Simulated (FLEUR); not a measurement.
# Collinear magnetic orders of MnGa4 with FLEUR

A self-consistent run ends on one state, which hangs on the start. Several orders of MnGa4 are started in FLEUR and their energies compared.

Program: FLEUR MaX-R8.1. Level of theory: PBE; all-electron FLAPW, Dirac cores, scalar-relativistic bands. Results are calculated unless marked as measured.

The experiments to compare with:

“Antiferromagnetic ground state in the MnGa4 intermetallic compound” (2018, arxiv:1802.03256) reports for MnGa4, cubic PtHg4 type, by neutron powder diffraction (annealed stoichiometric polycrystalline sample, 1.5 K): moment (ordered moment per Mn) 0.8 ± 0.03 μB.

This is a report of a sequence of runs, with most program output left out.

### 1. The structure

It takes space group Im-3m (No. 229, cubic). Conventional cell: a = 5.544 Å, b = 5.544 Å, c = 5.544 Å, α = 90.00°, β = 90.00°, γ = 90.00°. Nearest to Mn lie 8 Ga at 2.40 Å. Nearest to Ga lie 2 Mn at 2.40 Å. Farther neighbours are not listed.

As a file:

```xyz
5
Lattice="-2.7719 2.7719 2.7719 2.7719 -2.7719 2.7719 2.7719 2.7719 -2.7719" Properties=species:S:1:pos:R:3 pbc="T T T"
Mn    0.0000    0.0000    0.0000
Ga    1.3859    1.3859   -1.3859
Ga    1.3859   -1.3859    1.3859
Ga   -1.3859    1.3859    1.3859
Ga    1.3859    1.3859    1.3859
```

The cell comes from a database of computed structures and need not be the stable phase.

### 2. Run 1 (ferro +)

The parallel start is the test of whether parallel moments hold.

inpgen writes inp.xml from crystal.txt; cutoffs, mixing, functional, smearing and local orbitals are then set in the file. The k list default-1 (kpts.xml, not shown) is a Γ-centred 8×8×8 mesh; where the ranks do not divide the number of points, some are split in two of half the weight.

File inp.xml:

```
<?xml version="1.0" encoding="UTF-8" standalone="no"?>
<fleurInput fleurInputVersion="0.39">
   <comment>
      MnGa4
   </comment>
   <calculationSetup>
      <cutoffs Kmax="3.71" Gmax="11.1" GmaxXC="11.1" numbands="0"/>
      <scfLoop itmax="90" minDistance="0.00002" maxIterBroyd="15" imix="Anderson" alpha="0.05" precondParam="0.0" spinf="2.0" sdNocoIR="T"/>
      <coreElectrons ctail="T" frcor="F" kcrel="0" coretail_lmax="0"/>
      <xcFunctional name="pbe" relativisticCorrections="F"/>
      <magnetism jspins="2"/>
      <soc l_soc="F" theta="0.0" phi="0.0" spav="F"/>
      <expertModes spex="0" secvar="F"/>
      <geometryOptimization l_f="F" forcealpha="1.0" forcemix="BFGS" epsdisp="0.00001" epsforce="0.00001"/>
      <ldaU l_linMix="F" mixParam="0.05" spinf="1.0"/>
   </calculationSetup>
   <cell>
      <bzIntegration valenceElectrons="67.0" mode="hist" fermiSmearingEnergy="0.00183747">
         <kPointListSelection listName="default-1"/>
         <xi:include xmlns:xi="http://www.w3.org/2001/XInclude" href="kpts.xml"> </xi:include>
      </bzIntegration>
      <xi:include xmlns:xi="http://www.w3.org/2001/XInclude" href="sym.xml"> </xi:include>
      <bulkLattice scale="1.0">
         <bravaisMatrix>
            <row-1>   -5.2380645516314432     5.2380645516314432     5.2380645516314432</row-1>
            <row-2>    5.2380645516314432    -5.2380645516314432     5.2380645516314432</row-2>
            <row-3>    5.2380645516314432     5.2380645516314432    -5.2380645516314432</row-3>
         </bravaisMatrix>
      </bulkLattice>
   </cell>
   <atomSpecies>
      <species name="Manganese 3.501" element="Mn" atomicNumber="25">
         <mtSphere radius="2.21" gridPoints="731" logIncrement="0.017"/>
         <atomicCutoffs lmax="8" lnonsphr="6"/>
         <electronConfig flipSpins="F">
            <coreConfig>(1s1/2) (2s1/2) (2p1/2) (2p3/2)</coreConfig>
            <valenceConfig>(3s1/2) (3p1/2) (3p3/2) (4s1/2) (3d3/2) (3d5/2)</valenceConfig>
            <stateOccupation state="(3d3/2)" spinUp="1.2505" spinDown="0.7495"/>
            <stateOccupation state="(3d5/2)" spinUp="3.0" spinDown="0.0"/>
         </electronConfig>
         <energyParameters s="4" p="4" d="3" f="4"/>
         <lo type="SCLO" l="0" n="3" eDeriv="0"/>
         <lo type="SCLO" l="1" n="3" eDeriv="0"/>
      </species>
      <species name="Gallium (Ga)" element="Ga" atomicNumber="31">
         <mtSphere radius="2.21" gridPoints="731" logIncrement="0.017"/>
         <atomicCutoffs lmax="8" lnonsphr="6"/>
         <electronConfig flipSpins="F">
            <coreConfig>(1s1/2) (2s1/2) (2p1/2) (2p3/2) (3s1/2) (3p1/2) (3p3/2)</coreConfig>
            <valenceConfig>(4s1/2) (3d3/2) (3d5/2) (4p1/2) (4p3/2)</valenceConfig>
            <stateOccupation state="(4p1/2)" spinUp="0.166667" spinDown="0.166667"/>
            <stateOccupation state="(4p3/2)" spinUp="0.333333" spinDown="0.333333"/>
         </electronConfig>
         <energyParameters s="4" p="4" d="3" f="4"/>
      </species>
   </atomSpecies>
   <atomGroups>
      <atomGroup species="Manganese 3.501">
         <relPos label="                   1">.0000000000 .0000000000 .0000000000</relPos>
         <force calculate="T" relaxXYZ="TTT"/>
      </atomGroup>
      <atomGroup species="Gallium (Ga)">
         <relPos label="                   2">.0000000000 .0000000000 1.000/2.000</relPos>
         <relPos label="                   3">.0000000000 1.000/2.000 .0000000000</relPos>
         <relPos label="                   4">1.000/2.000 .0000000000 .0000000000</relPos>
         <relPos label="                   5">1.000/2.000 1.000/2.000 1.000/2.000</relPos>
         <force calculate="T" relaxXYZ="TTT"/>
      </atomGroup>
   </atomGroups>
   <output dos="F" band="F" slice="F">
      <bandDOS minEnergy="-.5*Htr" maxEnergy="0.5*Htr" sigma="0.015" storeEVData="T"/>
      <plotting iplot="0" polar="F">
         <plot TwoD="T" vec1="  1.0  0.0  0.0" vec2="  0.0  1.0  0.0" vec3="  0.0  0.0  1.0" zero="  0.0  0.0  0.0" file="plot"/>
      </plotting>
      <moessbauerParams electricFieldGradient="F" isomerShift="F" coreHyperfine="F" valenceHyperfine="F"/>
   </output>
</fleurInput>
```

File crystal.txt:

```
MnGa4
&input film=F cartesian=F /
-2.77186439000  2.77186439000  2.77186439000
2.77186439000  -2.77186439000  2.77186439000
2.77186439000  2.77186439000  -2.77186439000
1.8897261246
1.0 1.0 1.0

5
25 0.00000000000  0.00000000000  0.00000000000 : 3.501
31 0.00000000000  0.00000000000  0.50000000000
31 0.00000000000  0.50000000000  0.00000000000
31 0.50000000000  0.00000000000  0.00000000000
31 0.50000000000  0.50000000000  0.50000000000

&kpt div1=8 div2=8 div3=8 gamma=T /
```

Run with:

```console
$ OMP_NUM_THREADS=1 inpgen -f crystal.txt > inpgen.log  # inp.xml is then edited as shown
$ OMP_NUM_THREADS=1 mpirun -n 4 fleur_MPI > fleur.log
```

Wall time 44 s (4 MPI ranks of AMD EPYC 9R14 (Zen 4), shared host); peak memory 0.28 GiB.

Spin moment in the muffin-tin sphere by atom:

| atom | spin moment in the muffin-tin sphere (μB) |
| --- | --- |
| Mn1 | 0.707 |
| Ga2 | -0.011 |
| Ga3 | -0.011 |
| Ga4 | -0.011 |
| Ga5 | -0.011 |

This step gave:

```
free energy                                                       : -243138.0523 eV
program's band gap on this mesh (in a metal only a level spacing) : 0.02984 eV
magnetization                                                     : 0.6758 μB
final state                                                       : ferromagnetic
```

After 27 cycles the largest moment stands at 0.707 μB.

### 3. Start 2: antiferro q=(1/2,1/2,1/2) +-

Reversing part of the moments tests the sign of the couplings between them.

The cell is doubled to 10 atoms to hold this order. The mesh is halved along the doubled vector, so that both cells sample the same points. The k list default-1 (kpts.xml, not shown) is a Γ-centred 4×8×8 mesh.

inp.xml, as its differences from that of step 2:

```diff
@@ -17,3 +17,3 @@
    <cell>
-      <bzIntegration valenceElectrons="67.0" mode="hist" fermiSmearingEnergy="0.00183747">
+      <bzIntegration valenceElectrons="134.0" mode="hist" fermiSmearingEnergy="0.00183747">
          <kPointListSelection listName="default-1"/>
@@ -24,5 +24,5 @@
          <bravaisMatrix>
-            <row-1>   -5.2380645516314432     5.2380645516314432     5.2380645516314432</row-1>
-            <row-2>    5.2380645516314432    -5.2380645516314432     5.2380645516314432</row-2>
-            <row-3>    5.2380645516314432     5.2380645516314432    -5.2380645516314432</row-3>
+            <row-1>  -10.4761291032628865    10.4761291032628865    10.4761291032628865</row-1>
+            <row-2>    0.0000000000000000     0.0000000000000000    10.4761291032628865</row-2>
+            <row-3>    0.0000000000000000    10.4761291032628865     0.0000000000000000</row-3>
          </bravaisMatrix>
@@ -39,2 +39,15 @@
             <stateOccupation state="(3d5/2)" spinUp="3.0" spinDown="0.0"/>
+         </electronConfig>
+         <energyParameters s="4" p="4" d="3" f="4"/>
+         <lo type="SCLO" l="0" n="3" eDeriv="0"/>
+         <lo type="SCLO" l="1" n="3" eDeriv="0"/>
+      </species>
+      <species name="Manganese -3.501" element="Mn" atomicNumber="25">
+         <mtSphere radius="2.21" gridPoints="731" logIncrement="0.017"/>
+         <atomicCutoffs lmax="8" lnonsphr="6"/>
+         <electronConfig flipSpins="F">
+            <coreConfig>(1s1/2) (2s1/2) (2p1/2) (2p3/2)</coreConfig>
+            <valenceConfig>(3s1/2) (3p1/2) (3p3/2) (4s1/2) (3d3/2) (3d5/2)</valenceConfig>
+            <stateOccupation state="(3d3/2)" spinUp="0.7495" spinDown="1.2505"/>
+            <stateOccupation state="(3d5/2)" spinUp="0.0" spinDown="3.0"/>
          </electronConfig>
@@ -61,7 +74,18 @@
       </atomGroup>
+      <atomGroup species="Manganese -3.501">
+         <relPos label="                   2">1.000/2.000 .0000000000 .0000000000</relPos>
+         <force calculate="T" relaxXYZ="TTT"/>
+      </atomGroup>
       <atomGroup species="Gallium (Ga)">
-         <relPos label="                   2">.0000000000 .0000000000 1.000/2.000</relPos>
-         <relPos label="                   3">.0000000000 1.000/2.000 .0000000000</relPos>
-         <relPos label="                   4">1.000/2.000 .0000000000 .0000000000</relPos>
-         <relPos label="                   5">1.000/2.000 1.000/2.000 1.000/2.000</relPos>
+         <relPos label="                   3">-1.000/4.000 .0000000000 1.000/2.000</relPos>
+         <relPos label="                   4">1.000/4.000 .0000000000 1.000/2.000</relPos>
+         <relPos label="                   5">-1.000/4.000 1.000/2.000 .0000000000</relPos>
+         <relPos label="                   6">1.000/4.000 1.000/2.000 .0000000000</relPos>
+         <relPos label="                   9">-1.000/4.000 1.000/2.000 1.000/2.000</relPos>
+         <relPos label="                  10">1.000/4.000 1.000/2.000 1.000/2.000</relPos>
+         <force calculate="T" relaxXYZ="TTT"/>
+      </atomGroup>
+      <atomGroup species="Gallium (Ga)">
+         <relPos label="                   7">1.000/4.000 .0000000000 .0000000000</relPos>
+         <relPos label="                   8">-1.000/4.000 .0000000000 .0000000000</relPos>
          <force calculate="T" relaxXYZ="TTT"/>
```

File crystal.txt:

```
MnGa4
&input film=F cartesian=F /
-5.54372878000  5.54372878000  5.54372878000
0.00000000000  0.00000000000  5.54372878000
0.00000000000  5.54372878000  0.00000000000
1.8897261246
1.0 1.0 1.0

10
25 0.00000000000  0.00000000000  0.00000000000 : 3.501
25 0.50000000000  0.00000000000  0.00000000000 : -3.501
31 0.75000000000  0.00000000000  0.50000000000
31 0.25000000000  0.00000000000  0.50000000000
31 0.75000000000  0.50000000000  0.00000000000
31 0.25000000000  0.50000000000  0.00000000000
31 0.25000000000  0.00000000000  0.00000000000
31 0.75000000000  0.00000000000  0.00000000000
31 0.75000000000  0.50000000000  0.50000000000
31 0.25000000000  0.50000000000  0.50000000000

&kpt div1=4 div2=8 div3=8 gamma=T /
```

Run time: 3.9 min. Hardware: 4 MPI ranks; peak memory 0.6 GiB; 15 min of CPU time.

Spin moment in the muffin-tin sphere by atom:

| atom | spin moment in the muffin-tin sphere (μB) |
| --- | --- |
| Mn1 | 1.15 |
| Mn2 | -1.15 |
| Ga3 | 0.00 |
| Ga4 | 0.00 |
| Ga5 | 0.00 |
| Ga6 | 0.00 |
| Ga7 | 0.00 |
| Ga8 | 0.00 |
| Ga9 | 0.00 |
| Ga10 | 0.00 |

Numbers from this step:

```yaml
free_energy: -486276.1871 eV
program_s_band_gap_on_this_mesh_in_a_metal_only_a_level_spacing: 7.55e-7 eV
magnetization: 0 μB
final_state: antiferromagnetic
```

It lies 41.2 meV a seeded atom under the first start, and its largest moment is 1.15 μB against 0.707 μB.

### 4. Start 3: antiferro q=(0,0,1/2) +-

An opposed order shows whether neighbours prefer unlike signs.

The cell is doubled to 10 atoms to hold this order. The mesh is halved along the doubled vector, so that both cells sample the same points. The k list default-1 (kpts.xml, not shown) is a Γ-centred 8×8×4 mesh.

inp.xml, as its differences from that of step 3:

```diff
@@ -24,5 +24,5 @@
          <bravaisMatrix>
-            <row-1>  -10.4761291032628865    10.4761291032628865    10.4761291032628865</row-1>
-            <row-2>    0.0000000000000000     0.0000000000000000    10.4761291032628865</row-2>
-            <row-3>    0.0000000000000000    10.4761291032628865     0.0000000000000000</row-3>
+            <row-1>   -5.2380645516314432     5.2380645516314432     5.2380645516314432</row-1>
+            <row-2>    5.2380645516314432    -5.2380645516314432     5.2380645516314432</row-2>
+            <row-3>   10.4761291032628865    10.4761291032628865   -10.4761291032628865</row-3>
          </bravaisMatrix>
@@ -75,3 +75,3 @@
       <atomGroup species="Manganese -3.501">
-         <relPos label="                   2">1.000/2.000 .0000000000 .0000000000</relPos>
+         <relPos label="                   2">.0000000000 .0000000000 1.000/2.000</relPos>
          <force calculate="T" relaxXYZ="TTT"/>
@@ -79,8 +79,4 @@
       <atomGroup species="Gallium (Ga)">
-         <relPos label="                   3">-1.000/4.000 .0000000000 1.000/2.000</relPos>
-         <relPos label="                   4">1.000/4.000 .0000000000 1.000/2.000</relPos>
-         <relPos label="                   5">-1.000/4.000 1.000/2.000 .0000000000</relPos>
-         <relPos label="                   6">1.000/4.000 1.000/2.000 .0000000000</relPos>
-         <relPos label="                   9">-1.000/4.000 1.000/2.000 1.000/2.000</relPos>
-         <relPos label="                  10">1.000/4.000 1.000/2.000 1.000/2.000</relPos>
+         <relPos label="                   3">.0000000000 .0000000000 1.000/4.000</relPos>
+         <relPos label="                   4">.0000000000 .0000000000 -1.000/4.000</relPos>
          <force calculate="T" relaxXYZ="TTT"/>
@@ -88,4 +84,14 @@
       <atomGroup species="Gallium (Ga)">
-         <relPos label="                   7">1.000/4.000 .0000000000 .0000000000</relPos>
-         <relPos label="                   8">-1.000/4.000 .0000000000 .0000000000</relPos>
+         <relPos label="                   5">.0000000000 1.000/2.000 .0000000000</relPos>
+         <relPos label="                   7">1.000/2.000 .0000000000 .0000000000</relPos>
+         <force calculate="T" relaxXYZ="TTT"/>
+      </atomGroup>
+      <atomGroup species="Gallium (Ga)">
+         <relPos label="                   6">.0000000000 1.000/2.000 1.000/2.000</relPos>
+         <relPos label="                   8">1.000/2.000 .0000000000 1.000/2.000</relPos>
+         <force calculate="T" relaxXYZ="TTT"/>
+      </atomGroup>
+      <atomGroup species="Gallium (Ga)">
+         <relPos label="                   9">1.000/2.000 1.000/2.000 1.000/4.000</relPos>
+         <relPos label="                  10">1.000/2.000 1.000/2.000 -1.000/4.000</relPos>
          <force calculate="T" relaxXYZ="TTT"/>
```

File crystal.txt:

```
MnGa4
&input film=F cartesian=F /
-2.77186439000  2.77186439000  2.77186439000
2.77186439000  -2.77186439000  2.77186439000
5.54372878000  5.54372878000  -5.54372878000
1.8897261246
1.0 1.0 1.0

10
25 0.00000000000  0.00000000000  0.00000000000 : 3.501
25 0.00000000000  0.00000000000  0.50000000000 : -3.501
31 0.00000000000  0.00000000000  0.25000000000
31 0.00000000000  0.00000000000  0.75000000000
31 0.00000000000  0.50000000000  0.00000000000
31 0.00000000000  0.50000000000  0.50000000000
31 0.50000000000  0.00000000000  0.00000000000
31 0.50000000000  0.00000000000  0.50000000000
31 0.50000000000  0.50000000000  0.25000000000
31 0.50000000000  0.50000000000  0.75000000000

&kpt div1=8 div2=8 div3=4 gamma=T /
```

Elapsed: 20 min, on 4 MPI ranks; peak memory 0.81 GiB; 80 min of CPU time.

Spin moment in the muffin-tin sphere by atom:

| atom | spin moment in the muffin-tin sphere (μB) |
| --- | --- |
| Mn1 | 0.480 |
| Mn2 | -0.480 |
| Ga3 | 0.000 |
| Ga4 | 0.000 |
| Ga5 | -0.012 |
| Ga6 | 0.012 |
| Ga7 | -0.012 |
| Ga8 | 0.012 |
| Ga9 | 0.000 |
| Ga10 | 0.000 |

This step gave:

* free energy: -486276.0424 eV
* program's band gap on this mesh (in a metal only a level spacing): 0.003614 eV
* magnetization: 0 μB
* final state: antiferromagnetic

It lies 31.1 meV a seeded atom over the first start, and its largest moment is 0.481 μB against 0.707 μB.

(Continued in part 2 of 2.)

[Logs and program files are shortened in this print: banners, set-up blocks, solver, clock and traceback lines can be left out without a mark of their own.]

[Logs are printed without paths, hosts, clocks, repeated set-up lines and the standing remarks that a program may print on its own settings, such as how far it seeks lower states.]

[Hosts, paths, dates, database ids (printed as entryN), source tags and the programs' standing remarks are cut or masked in the printed files.]

[Where a cell is said to come from a database of computed structures, the database is the Materials Project.]
